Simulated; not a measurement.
# LuBrO (layers cut from the bulk crystal): band gap by G0W0 on PBEsol

Wanted: the fundamental gap of LuBrO (layers cut from the bulk crystal) with a many-body correction, and what it costs.

Main program and level: unnamed code; PBEsol, then G0W0 on it, plane waves, PAW.

This is a report of a sequence of runs, with most program output left out.

In doubt: one-shot GW on d or f shells is unsure (step 4), so the values of those runs are not to be relied on.

## Step 1: The structure

The cell holds 6 atoms: 2 Br, 2 Lu and 2 O. Its edges and angles: a = 3.765 Å, b = 3.765 Å, c = 38.200 Å, α = 90.0°, β = 90.0°, γ = 90.0°. It derives from LuBrO. Vacuum lies along c.

As a file:

```cif
data_structure
_symmetry_space_group_name_H-M 'P 1'
_symmetry_Int_Tables_number 1
_cell_length_a 3.7646
_cell_length_b 3.7646
_cell_length_c 38.2000
_cell_angle_alpha 90.000
_cell_angle_beta 90.000
_cell_angle_gamma 90.000
_cell_volume 541.38
loop_
_atom_site_label
_atom_site_type_symbol
_atom_site_fract_x
_atom_site_fract_y
_atom_site_fract_z
_atom_site_occupancy
Br1 Br 0.50000 0.00000 0.42823 1
Lu2 Lu 0.00000 0.50000 0.47097 1
O3 O 0.50000 0.50000 0.50000 1
O4 O 0.00000 0.00000 0.50000 1
Lu5 Lu 0.50000 0.00000 0.52903 1
Br6 Br 0.00000 0.50000 0.57177 1
```

The start is a generated structure, not a measured one. At the settings of the band run the largest force is still 0.08 eV/Å. Spin-orbit coupling is left out unless a step names it. The Coulomb interaction is cut off across the vacuum.

## Step 2: Relaxation

A relaxation at this level of theory: leftover forces would pass straight into the levels.

This step: DFT, PBEsol-D3(BJ), plane waves, PAW; PAW set soft_1.

input.yaml reads:

```yaml
crystal:
  lattice:
    - [3.7646, 0.0, 0.0]
    - [0.0, 3.7646, 0.0]
    - [0.0, 0.0, 38.2]
  atoms:
    - { symbol: Br, position: [0.5, 0.0, 0.4282255805] }
    - { symbol: Lu, position: [0.0, 0.5, 0.4709665664] }
    - { symbol: O, position: [0.5, 0.5, 0.5] }
    - { symbol: O, position: [0.0, 0.0, 0.5] }
    - { symbol: Lu, position: [0.5, 0.0, 0.5290334336] }
    - { symbol: Br, position: [0.0, 0.5, 0.5717744195] }
  periodic: [true, true, false]
kpoints:
  mp_grid: { grid: [6, 6, 1] }
hamiltonian:
  xc: pbesol
  dispersion: d3bj
  pseudopotentials: { kind: paw, paw: { folder: soft_1 }, xc_functional: pbe }
scf:
  occupations: { method: fermi_dirac, width: 0.02 }
relax:
  f_tol: 0.01
  max_steps: 100
  cell: {}
```

Run with:

```console
$ dft run input.yaml --threads 3 --pin off --max-ram 92160MiB --backend cuda --events-out ev --progress --plain --runs-dir out --devices 1 --max-vram 13GiB
```

Elapsed: 37 s, on 1 × NVIDIA H100 80GB HBM3 (shared by 6 runs) with 3 threads of AMD EPYC 7R13 (Zen 3), shared host; peak memory 1.1 GiB.

Step by step:

```
step  energy less that of the first step (eV)  largest force component (eV/Å)  volume (Å³)
   1                                   0.0000                          0.3472       541.38
   2                                  -0.0579                          0.0262       524.78
   3                                  -0.0595                          0.0299       521.16
   4                                  -0.0597                          0.0059       522.07
  5*                                  -0.0553                          0.0051       522.07
```

Relaxation steps marked * repeat the geometry before them on a plane-wave basis chosen anew for their cell, so energy and pressure can jump there.

Forces are held to the 16 operations that the run works with; a distortion that breaks them can't arise in this run.

```
cell as run  before  after  change
      a (Å)   3.765  3.697  -1.8 %
      b (Å)   3.765  3.697  -1.8 %
```

The relaxed structure:

```xyz
6
Lattice="3.6969 0.0000 0.0000 0.0000 3.6969 0.0000 0.0000 0.0000 38.2000" Properties=species:S:1:pos:R:3
Br    1.8484    0.0000   16.3541
Lu    0.0000    1.8484   17.9841
O     1.8484    1.8484   19.1000
O     0.0000    0.0000   19.1000
Lu    1.8484    0.0000   20.2159
Br    0.0000    1.8484   21.8459
```

## Step 3: The PBEsol band structure

The cheap functional maps the bands first; the places of the edges decide which points the dearer methods must see.

This step: DFT, PBEsol, plane waves, PAW; PAW set soft_1.

The cell differs from the one that the last finished run ended in (c 38.200 → 34.200 Å).

input.yaml reads:

```yaml
crystal:
  lattice:
    - [3.696852347, 0.0, 0.0]
    - [0.0, 3.696852347, 0.0]
    - [0.0, 0.0, 34.2]
  atoms:
    - { symbol: Br, position: [0.5, 0.0, 0.4197104177] }
    - { symbol: Lu, position: [0.0, 0.5, 0.467370473] }
    - { symbol: O, position: [0.5, 0.5, 0.5] }
    - { symbol: O, position: [0.0, 0.0, 0.5] }
    - { symbol: Lu, position: [0.5, 0.0, 0.532629527] }
    - { symbol: Br, position: [0.0, 0.5, 0.5802895823] }
  periodic: [true, true, false]
kpoints:
  mp_grid: { grid: [6, 6, 1] }
  band_path:
    path: [[0, 0, 0], [0.5, 0, 0], [0.5, 0.5, 0], [0, 0.5, 0], [0, 0, 0]]
    npoints: 10
hamiltonian:
  xc: pbesol
  pseudopotentials: { kind: paw, paw: { folder: soft_1 }, xc_functional: pbe }
scf:
  occupations: { method: fermi_dirac, width: 0.02 }
  n_extra_bands: 6
output:
  eigenvalues: true
  forces: true
  stress: true
  write_density: true
  write_potential: true
  elf: true
  volumetric_format: npy
```

The job ended after 19 s (1 × NVIDIA H100 80GB HBM3 (shared by 6 runs) with 3 threads; peak memory 1.1 GiB; 36 s of CPU time).

Numbers from this step:

- filled bands: 38
- gap: 4.340 eV
- valence top at: Γ
- conduction bottom at: Γ
- least direct gap: 4.340 eV
- cell height: 34.2 Å
- thickness between outer atoms: 5.492 Å
- ionisation potential (top face): 7.075 eV
- electron affinity (top face): 2.735 eV

The gap is direct, at Γ.

Electronic bands along the path, in eV, zero at the top of the highest nominally filled band:

```
  point  band 35  band 36  band 37  band 38  band 39  band 40  band 41  band 42
      Γ    -0.55    -0.45     0.00     0.00     4.34     4.53     5.52     5.90
halfway    -0.49    -0.44    -0.38    -0.12     5.46     5.64     6.12     6.19
      X    -0.93    -0.93    -0.26    -0.26     5.78     5.78     6.15     6.15
halfway    -0.82    -0.82    -0.67    -0.67     5.19     5.19     6.70     6.70
      S    -0.69    -0.69    -0.41    -0.41     4.94     4.94     6.51     6.51
halfway    -0.82    -0.82    -0.67    -0.67     5.19     5.19     6.70     6.70
      Y    -0.93    -0.93    -0.26    -0.26     5.78     5.78     6.15     6.15
halfway    -0.49    -0.44    -0.38    -0.12     5.46     5.64     6.12     6.19
      Γ    -0.55    -0.45     0.00     0.00     4.34     4.53     5.52     5.90
```

Valence density in the ca plane at fractional y = 0.000, with atoms of Br and O and Lu within 0.2 Å of it. It is the smooth field of the valence electrons, not physical close to the nuclei.

Ten steps, logarithmic in the rise over the least value, from '0' (0 e/Å³) to '9' (39 e/Å³), each cell a mean:
```
00000000000000000000013554200000000000000000
00000000000000011110001332110000000000000000
00000000000000122211000112332100000000000000
00000000000001222221000014776200000000000000
00000000000001220121000025997410000000000000
00000000000001221221000015897310000000000000
00000000000001122221000013554200000000000000
00000000000000112110001222221000000000000000
00000000000000000000012443100000000000000000
00000000000000000000013664200000000000000000
```
Columns run along c (16.0 Å, from fractional 0.25 to 0.72 of the cell), rows up along a (3.7 Å). Atoms in or near the plane, at fractional coordinates: Br at (0.42, 0.50), O at (0.50, 0.00), Lu at (0.53, 0.50).

ELF in the ca plane at fractional y = 0.000, with atoms of Br and O and Lu within 0.2 Å of it. It is the smooth field of the valence electrons, not physical close to the nuclei.

Values, 6 rows by 16 columns, each cell a mean:
```
0.00 0.00 0.00 0.01 0.10 0.35 0.37 0.24 0.72 0.56 0.06 0.06 0.02 0.00 0.00 0.00
0.00 0.00 0.00 0.06 0.48 0.83 0.81 0.26 0.37 0.42 0.36 0.04 0.02 0.00 0.00 0.00
0.00 0.00 0.00 0.12 0.66 0.64 0.52 0.41 0.07 0.76 0.69 0.03 0.01 0.00 0.00 0.00
0.00 0.00 0.00 0.11 0.63 0.73 0.64 0.37 0.08 0.70 0.65 0.03 0.01 0.00 0.00 0.00
0.00 0.00 0.00 0.04 0.36 0.76 0.75 0.22 0.57 0.37 0.20 0.05 0.02 0.00 0.00 0.00
0.00 0.00 0.00 0.00 0.04 0.16 0.20 0.26 0.66 0.64 0.07 0.07 0.02 0.00 0.00 0.00
```
Columns run along c (16.0 Å, from fractional 0.25 to 0.72 of the cell), rows up along a (3.7 Å). Atoms in or near the plane, at fractional coordinates: Br at (0.42, 0.50), O at (0.50, 0.00), Lu at (0.53, 0.50).

## Step 4: G0W0 on the 6×6×1 mesh

G0W0 replaces the xc potential by the self-energy, built once from these orbitals. Only a window of levels is corrected, while the sums run over the empty bands that the input names. This step takes PAW set soft_1 files.

This step: G0W0 on PBEsol, plane waves, PAW; PAW set soft_1.

input.yaml, the sections that differ from step 3:

```yaml
kpoints:
  mp_grid: { grid: [6, 6, 1] }
scf:
  occupations: { method: fixed }
  convergence: { dr2_threshold: 1.0e-10 }
gw:
  n_empty_bands: 556
  ecut_chi: 65.0
  qp_bands: [v2, c2]
  qp_kpoints: band_edges
  screening: { model: contour_deformation }
# crystal, hamiltonian: as in step 3
# output: removed
```

The job ended after 2.4 min (1 × NVIDIA H100 80GB HBM3 (shared by 6 runs) with 3 threads; peak memory 2.6 GiB).

Numbers from this step:

| Property | Result |
| --- | --- |
| bands summed | 594 |
| plane waves in the screening matrix | 593 |
| q-points in the mesh | 36 |
| G0W0 gap on the mesh | 6.588 eV |
| k of the valence top | 0, 0, 0 |
| k of the conduction bottom | 0, 0, 0 |
| starting gap on the mesh | 4.340 eV |
| Z at the valence top | 0.7894 |
| Z at the conduction bottom | 0.8364 |
| least direct G0W0 gap on the computed points | 6.588 eV |

The gap on the mesh goes from 4.34 eV to 6.59 eV, a correction of +2.25 eV. Between the two edge states, bare exchange in place of the xc potential would open the gap by 9.61 eV, and correlation takes back 7.36 eV.

Limits: finite bands, cutoff and mesh; coarse mesh for a sheet; no spin-orbit coupling. v1 is the top filled band, c1 the lowest empty one. Levels before and after the correction, in eV, zero at the valence-band top of each column:

```
           conduction bottom  valence top
Kohn-Sham               4.34         0.00
     G0W0               6.59         0.00
```

```
             level  occupation  energy (eV)
Kohn-Sham  Γ v2-v1           2        0.000
Kohn-Sham     Γ c1           0        4.340
Kohn-Sham     Γ c2           0        4.531
     G0W0  Γ v2-v1           2        0.000
     G0W0     Γ c1           0        6.588
     G0W0     Γ c2           0        6.712
```

The parts of the quasiparticle energy at the two band edges (eV; QP = start + Σx + Σc − Vxc):

```
 run               edge  start      Σx     Σc     Vxc     Z     QP
G0W0        valence top  -7.07  -26.69   3.74  -21.82  0.79  -8.20
G0W0  conduction bottom  -2.73   -6.72  -3.62  -11.45  0.84  -1.62
```

## Step 5: Spin-orbit coupling

The many-body steps leave out spin-orbit coupling, so its effect is taken from a two-component run, with twice the bands.

This step: DFT, PBEsol with spin-orbit coupling, plane waves, PAW; PAW set soft_1.

input.yaml reads:

```yaml
crystal:
  lattice:
    - [3.696852347, 0.0, 0.0]
    - [0.0, 3.696852347, 0.0]
    - [0.0, 0.0, 34.2]
  atoms:
    - { symbol: Br, position: [0.5, 0.0, 0.4197104177] }
    - { symbol: Lu, position: [0.0, 0.5, 0.467370473] }
    - { symbol: O, position: [0.5, 0.5, 0.5] }
    - { symbol: O, position: [0.0, 0.0, 0.5] }
    - { symbol: Lu, position: [0.5, 0.0, 0.532629527] }
    - { symbol: Br, position: [0.0, 0.5, 0.5802895823] }
  periodic: [true, true, false]
kpoints:
  mp_grid: { grid: [6, 6, 1] }
  band_path:
    path: [[0.0, 0.0, 0.0], [0.5, 0.0, 0.0], [0.5, 0.5, 0.0], [0.0, 0.5, 0.0]]
    npoints: 1
hamiltonian:
  xc: pbesol
  pseudopotentials: { kind: paw_fr, paw: { folder: soft_1 }, xc_functional: pbe }
scf:
  occupations: { method: fixed }
  n_extra_bands: 12
magnetization:
  noncollinear: true
  spin_orbit: true
output:
  eigenvalues: true
  forces: true
  stress: true
```

Elapsed: 21 s, on 1 × NVIDIA H100 80GB HBM3 (shared by 6 runs) with 3 threads; peak memory 1.2 GiB.

This step gave:

```yaml
gap: 4.197 eV
valence_top_at: Γ
conduction_bottom_at: Γ
least_direct_gap: 4.197 eV
cell_height: 34.2 Å
thickness_between_outer_atoms: 5.492 Å
ionisation_potential_top_face: 6.935 eV
electron_affinity_top_face: 2.738 eV
```

The gap stands −0.14 eV against PBEsol.

With spin-orbit coupling the PBEsol gap goes from 4.340 eV to 4.197 eV, a change of −0.142 eV, read at the same corners and edge points and on the mesh. Added to the G0W0 gap, 6.588 eV, it gives 6.445 eV.

## Step 6: Results

```yaml
pbesol_gap: 4.34 eV, direct
g0w0_gap_on_the_mesh: 6.59 eV, from k = Γ to k = Γ
with_the_spin_orbit_change: 6.45 eV
gw_settings: 6×6×1 mesh, 556 empty bands, screening to 65 eV, PAW set soft_1 files
known_limits: not at the basis limit; coarse mesh for a sheet
```

What this shows: G0W0 changes the gap by +2.25 eV, from 4.34 eV to 6.59 eV on the mesh: the valence edge shifts by −1.13 eV and the conduction edge by +1.12 eV on the run's own scale; in a sheet such absolute shifts are far from their band limit. Z is 0.79 and 0.84 at the edges, as usual for well-defined quasiparticles. The GW step took 2.4 min, about 7.5 times the 19 s of the PBEsol step. The run is at finite bands, cutoff and mesh; with a second rung (267 bands and 36 eV gave 6.70 eV, 594 bands and 65 eV 6.59 eV), a line in one over the bands estimates the limit at 6.50 eV on this mesh. The mesh in the plane is coarse for a sheet; gap and any exciton binding can still move on denser ones.

[Paths, hosts, dates, memory and timing lines, banners, echoed tables and standing remarks are left out of the program output.]

[Logs are printed without paths, hosts, clocks, repeated set-up lines and the standing remarks that a program may print on its own settings, such as how far it seeks lower states.]

[Runs of the session that timed out or met a known fault of the program may be left out.]

[Cells called generated may have been cut or substituted from an entry of the Crystallography Open Database or the Materials Project.]

[Hosts, paths, dates, database ids (printed as entryN), source tags and the programs' standing remarks are cut or masked in the printed files.]
